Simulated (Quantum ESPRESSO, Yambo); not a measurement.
Related calculations, starting from AlN (F-43m).

The structure is cubic, space group F-43m (No. 216). Conventional cell: a = 4.368 Å, b = 4.368 Å, c = 4.368 Å, α = 90.00°, β = 90.00°, γ = 90.00°. Nearest to Al lie 4 N at 1.89 Å. Nearest to N lie 4 Al at 1.89 Å. Farther neighbours and most contacts between anions are not listed.

```xyz
2
Lattice="0.0000 2.1840 2.1840 2.1840 0.0000 2.1840 2.1840 2.1840 0.0000" Properties=species:S:1:pos:R:3 pbc="T T T"
Al    0.0000    0.0000    0.0000
N     3.2760    3.2760    3.2760
```

The cell and positions are those that the Materials Project relaxed with its own functionals (PBE, PBE+U or r2SCAN), kept fixed. This is not the form that AlN usually takes at ambient conditions.

Binding of the lowest exciton below the direct gap on several meshes. The term is the screened Coulomb energy of one cell of the mesh. Program: Yambo 5.3.0.

```tsv
run	mesh cell's Coulomb term (eV)	binding (eV)
12×12×12	0.2864	0.268
10×10×10	0.3436	0.314
8×8×8	0.4283	0.384
4×4×4	0.7516	0.639
```

Fit the values against the mesh cell's Coulomb term by a straight line and predict the withheld run, 6×6×6 (mesh cell's Coulomb term = 0.5608). How good is the prediction?

Least squares: the means are x = 0.4525 and y = 0.401 eV; Σ(x − x̄)(y − ȳ) = 0.1033 and Σ(x − x̄)² = 0.1295, so the slope is 0.7981.

binding: 0.040 +0.7981 x eV, with an r.m.s. residual of 0.001 eV. It predicts 0.488 eV; the run gave 0.493 eV, a miss of +0.005 eV, 1 % of the range of the series. The prediction is good.

The binding follows the mesh's own term while the mesh is too coarse to resolve the exciton, and levels off only beyond that, so no converged binding can be read from this line.

Limits: not at the basis limit; coarse k mesh.

Measured cost of this study's runs, whether or not they are used above (PBE, AlN, 2 atoms, cutoff 72 Ry), all on 8 MPI ranks of Arm Neoverse V2, shared host:

| program | run | k-mesh | bands | wall time |
| --- | --- | --- | --- | --- |
| Quantum ESPRESSO's pw.x | SCF | 8×8×8 | – | 1.6 s |
| Quantum ESPRESSO's pw.x | states at fixed density | 6×6×6 | 12 | 0.94 s |
| Quantum ESPRESSO's pw.x | states at fixed density | 8×8×8 | 12 | 1.1 s |
| Quantum ESPRESSO's pw.x | states at fixed density | 10×10×10 | 12 | 1.3 s |
| Quantum ESPRESSO's pw.x | states at fixed density | 12×12×12 | 12 | 1.5 s |

Each time is that of one step. Some steps read the files of earlier runs, which need not all be listed here.

[Paths, hosts, dates, memory and timing lines, banners, echoed tables and standing remarks are left out of the program output.]

[Logs are printed without paths, hosts, clocks, repeated set-up lines and the standing remarks that a program may print on its own settings, such as how far it seeks lower states.]

[Runs of the session that timed out or met a known fault of the program may be left out.]

[Hosts, paths, dates, database ids (printed as entryN), source tags and the programs' standing remarks are cut or masked in the printed files.]

[This study's Quantum ESPRESSO runs used version 7.5.]
